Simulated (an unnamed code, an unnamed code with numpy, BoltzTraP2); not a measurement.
# Band extrema and thermoelectric coefficients of BAs, part 2 of 3

How do electrons and holes move in BAs? Find the band edges, their curvature and the transport coefficients against doping.

unnamed code; DFT LDA, scalar-relativistic, plane waves, PAW.

So far, gap on the ground-state mesh (eV): step 2 (a first look on a coarse mesh) 1.23; step 3 (k-mesh 10×10×10, smearing width 0.02 eV) 1.13; step 7 (k-mesh 10×10×10, smearing width 0.01 eV, other band count) 1.13.

## (8) Boltzmann transport at constant relaxation time

Boltzmann transport with one relaxation time: doping only moves the chemical potential, and τ drops out of the Seebeck and Hall coefficients.

This step: DFT LDA, scalar-relativistic, plane waves, PAW (unnamed code with numpy post-processing).

This step gave:

* hole density-of-states mass at 300 K: 0.829 m_e, all valleys
* electron density-of-states mass at 300 K: 1.2 m_e, all valleys; rough where light
* gap used: 1.129 eV

Rigid bands, constant relaxation time; rows that the mesh does not resolve are left out; x, y and z agree. Transport, by row, the first 40 of 48 rows:

```
T (K)  doping (cm^-3, + holes)  mu - E_VBM (eV)  S x (uV/K)  sigma/tau x (1/(Ω m s))  kappa_e/tau x (W/(m K s))  S² sigma/tau x (W/(m K² s))  R_H, B along z (cm³/C)  Lorenz number (1e-8 V²/K²)  conductivity mass (m_e)  minority/majority carriers  mean S with tau ~ 1/DOS (uV/K)
  300                 -1.00e21            1.393       -40.6                  7.47e19                    5.40e14                      1.23e11                -0.00456                        2.41                    0.377                    7.50e-26                           -16.1
  300                 -3.00e20            1.252         -81                  2.54e19                    1.68e14                      1.67e11                 -0.0176                         2.2                    0.332                    5.80e-23                           -49.9
  300                 -1.00e20            1.182      -145.5                  8.83e18                    5.29e13                      1.87e11                 -0.0538                           2                    0.319                    2.70e-21                          -108.1
  300                 -3.00e19            1.134      -237.1                  2.68e18                    1.50e13                      1.51e11                   -0.18                        1.86                    0.315                    5.60e-20                          -196.8
  300                 -1.00e19            1.101      -328.3                  8.96e17                    4.88e12                      9.66e10                  -0.541                        1.81                    0.314                    6.00e-19                          -286.9
  300                 -3.00e18            1.068      -430.9                  2.69e17                    1.45e12                      5.00e10                    -1.8                         1.8                    0.314                    7.20e-18                            -389
  300                 -1.00e18            1.039      -525.2                  8.97e16                    4.82e11                      2.48e10                   -5.41                        1.79                    0.314                    6.60e-17                          -483.2
  300                 -1.00e17           0.9796      -723.5                  8.97e15                    4.81e10                       4.70e9                   -54.1                        1.79                    0.314                    6.60e-15                          -681.4
  300                  1.00e17           0.1355         700                  1.01e16                    6.19e10                       4.95e9                    55.9                        2.04                    0.279                    6.60e-15                           611.1
  300                  1.00e18           0.0756       502.1                  1.01e17                    6.18e11                      2.55e10                    5.58                        2.04                    0.279                    6.50e-17                           413.5
  300                  3.00e18           0.0464       408.6                  3.04e17                    1.85e12                      5.08e10                    1.85                        2.03                    0.278                    7.00e-18                           320.7
  300                  1.00e19           0.0126       308.7                  1.02e18                    6.11e12                      9.70e10                   0.548                           2                    0.277                    5.70e-19                           223.9
  300                  3.00e19          -0.0224       222.8                  3.07e18                    1.78e13                      1.52e11                   0.177                        1.93                    0.276                    4.90e-20                           150.2
  300                  1.00e20          -0.0721         135                  1.01e19                    5.73e13                      1.84e11                  0.0502                        1.89                     0.28                    2.10e-21                           100.9
  300                  3.00e20          -0.1509        65.7                  2.86e19                    1.87e14                      1.23e11                  0.0157                        2.18                    0.296                    3.40e-23                            47.3
  300                  1.00e21          -0.3322        30.9                  8.32e19                    5.92e14                      7.96e10                 0.00466                        2.37                    0.339                    9.20e-27                            15.2
  600                 -1.00e21            1.382       -82.3                  7.39e19                    1.02e15                      5.00e11                -0.00445                        2.31                    0.381                    1.70e-13                           -42.1
  600                 -3.00e20            1.232      -145.1                  2.44e19                    3.01e14                      5.14e11                  -0.017                        2.06                    0.346                    1.00e-11                           -98.6
  600                 -1.00e20            1.145      -225.3                  8.41e18                    9.70e13                      4.27e11                 -0.0523                        1.92                    0.335                    1.60e-10                          -176.5
  600                 -3.00e19            1.072      -323.7                  2.55e18                    2.85e13                      2.68e11                  -0.176                        1.86                    0.331                     2.20e-9                          -273.9
  600                 -1.00e19            1.012      -416.9                  8.54e17                    9.44e12                      1.48e11                  -0.528                        1.84                     0.33                     2.10e-8                          -366.8
  600                 -3.00e18           0.9481      -520.1                  2.56e17                    2.82e12                      6.94e10                   -1.76                        1.84                     0.33                     2.40e-7                          -469.9
  600                 -1.00e18            0.891      -614.6                  8.55e16                    9.41e11                      3.23e10                   -5.28                        1.84                     0.33                     2.20e-6                          -564.4
  600                 -1.00e17           0.7718      -812.4                  8.56e15                    1.01e11                       5.65e9                   -52.8                        1.97                    0.329                     2.20e-4                          -761.9
  600                  1.00e17           0.3366       789.7                  9.78e15                    1.06e11                       6.10e9                    50.5                        1.81                    0.288                     2.20e-4                           730.7
  600                  1.00e18           0.2174       591.8                  9.78e16                    1.00e12                      3.42e10                    5.05                        1.71                    0.288                     2.20e-6                           532.9
  600                  3.00e18           0.1602       497.3                  2.93e17                    3.00e12                      7.25e10                    1.68                        1.71                    0.288                     2.40e-7                           438.9
  600                  1.00e19           0.0964       394.2                  9.76e17                    1.00e13                      1.52e11                   0.503                        1.71                    0.289                     2.10e-8                           337.5
  600                  3.00e19           0.0354       301.2                  2.92e18                    3.02e13                      2.65e11                   0.166                        1.72                     0.29                     2.20e-9                             249
  600                  1.00e20          -0.0411       202.5                  9.60e18                    1.03e14                      3.93e11                  0.0488                        1.78                    0.294                    1.50e-10                           161.4
  600                  3.00e20          -0.1377       120.8                  2.76e19                    3.28e14                      4.03e11                  0.0157                        1.98                    0.306                    7.70e-12                            88.4
  600                  1.00e21          -0.3252        60.6                  8.21e19                    1.12e15                      3.01e11                 0.00466                        2.28                    0.343                    6.10e-14                            33.3
  900                 -1.00e21            1.363      -119.5                  7.28e19                    1.46e15                      1.04e12                 -0.0043                        2.22                    0.387                     3.10e-9                           -70.4
  900                 -3.00e20            1.198        -195                  2.34e19                    4.32e14                      8.90e11                 -0.0161                        2.05                    0.361                     8.70e-8                          -139.7
  900                 -1.00e20            1.089      -280.2                  8.01e18                    1.42e14                      6.28e11                 -0.0499                        1.96                    0.352                     1.10e-6                          -223.6
  900                 -3.00e19           0.9874      -380.5                  2.42e18                    4.22e13                      3.51e11                  -0.168                        1.93                    0.349                     1.30e-5                          -323.4
  900                 -1.00e19           0.8997      -473.9                  8.10e17                    1.43e13                      1.82e11                  -0.504                        1.96                    0.348                     1.20e-4                          -416.7
  900                 -3.00e18           0.8055      -574.8                  2.44e17                    5.20e12                      8.06e10                   -1.67                        2.37                    0.347                      0.0014                          -516.7
  900                 -1.00e18           0.7209      -647.7                  8.33e16                    4.36e12                      3.49e10                   -4.78                        5.81                    0.343                       0.012                          -582.8
  900                 -1.00e17           0.5836      -272.8                  2.08e16                    1.21e13                       1.55e9                   -6.16                        64.6                        -                        0.42                          -120.5
```

Mean of the diagonal. The Seebeck coefficient by p-type doping:

```
p-type doping (cm^-3)  300 K (μV/K)  600 K (μV/K)  900 K (μV/K)
               1.0e17           700           790           339
               1.0e18           502           592           622
               3.0e18           409           497           544
               1.0e19           309           394           443
               3.0e19           223           301           349
               1.0e20           135           202           248
               3.0e20          65.7           121           162
               1.0e21          30.9          60.6          88.4
```

The density of states by energy, zero at the valence-band maximum; read off at these points:

energy (eV), density of states (states/eV/cell) and a bar:
```
    -1.50      0.470 #####################
    -1.48      0.516 #######################
    -1.42      0.518 #######################
    -1.40      0.442 ####################
    -1.30      0.433 ###################
    -1.20      0.421 ###################
    -1.10      0.387 #################
    -1.00      0.361 ################
    -0.90      0.308 ##############
    -0.80      0.247 ###########
    -0.70      0.195 #########
    -0.60      0.167 #######
    -0.50      0.141 ######
    -0.40      0.157 #######
    -0.30      0.106 #####
    -0.20      0.086 ####
    -0.10      0.070 ###
     0.00      0.004 
     0.10      0.000 
     0.20      0.000 
     0.30      0.000 
     0.40      0.000 
     0.50      0.000 
     0.60      0.000 
     0.70      0.000 
     0.80      0.000 
     0.90      0.000 
     1.00      0.000 
     1.10      0.000 
     1.20      0.068 ###
     1.30      0.131 ######
     1.40      0.189 ########
     1.50      0.217 ##########
     1.60      0.295 #############
     1.70      0.328 ###############
     1.80      0.375 #################
     1.90      0.389 #################
     1.92      0.458 ####################
     2.00      0.456 ####################
     2.04      0.492 ######################
     2.10      0.507 #######################
     2.20      0.527 #######################
     2.30      0.555 #########################
     2.40      0.560 #########################
     2.46      0.646 #############################
     2.50      0.653 #############################
     2.60      0.673 ##############################
```

The hot, lightly doped rows show conduction by both carriers. Its onset is set by the gap, which a semilocal level does not get right.

Settings: bands on 24×24×24 points, 2526 star functions (5 a point), sums on 120×120×120; no shift of the gap.

The thermal density-of-states mass of electrons, 1.2 mₑ, agrees with 1.2 mₑ from the curvature and the valley count.

## (9) BoltzTraP2

A public code on the same bands checks the own sums.

This step: DFT LDA, scalar-relativistic, plane waves, PAW; rigid bands, constant relaxation time (BoltzTraP2 26.3.1).

Command:

```console
btp2 -vv -n 4 interpolate -m 5 -e -0.2 -E 0.2 boltztrap.boltztrap
btp2 -vv -n 4 integrate interpolation.bt2 300:801:250
```

The job ended after 9.4 s (4 threads of Arm Neoverse V1, shared host; peak memory 0.76 GiB).

(Continued in part 3 of 3.)

[Launcher and loader lines and one remark on files are left out of these logs.]

[Logs are printed without paths, hosts, clocks, repeated set-up lines and the standing remarks that a program may print on its own settings, such as how far it seeks lower states.]

[Hosts, paths, dates, database ids (printed as entryN), source tags and the programs' standing remarks are cut or masked in the printed files.]
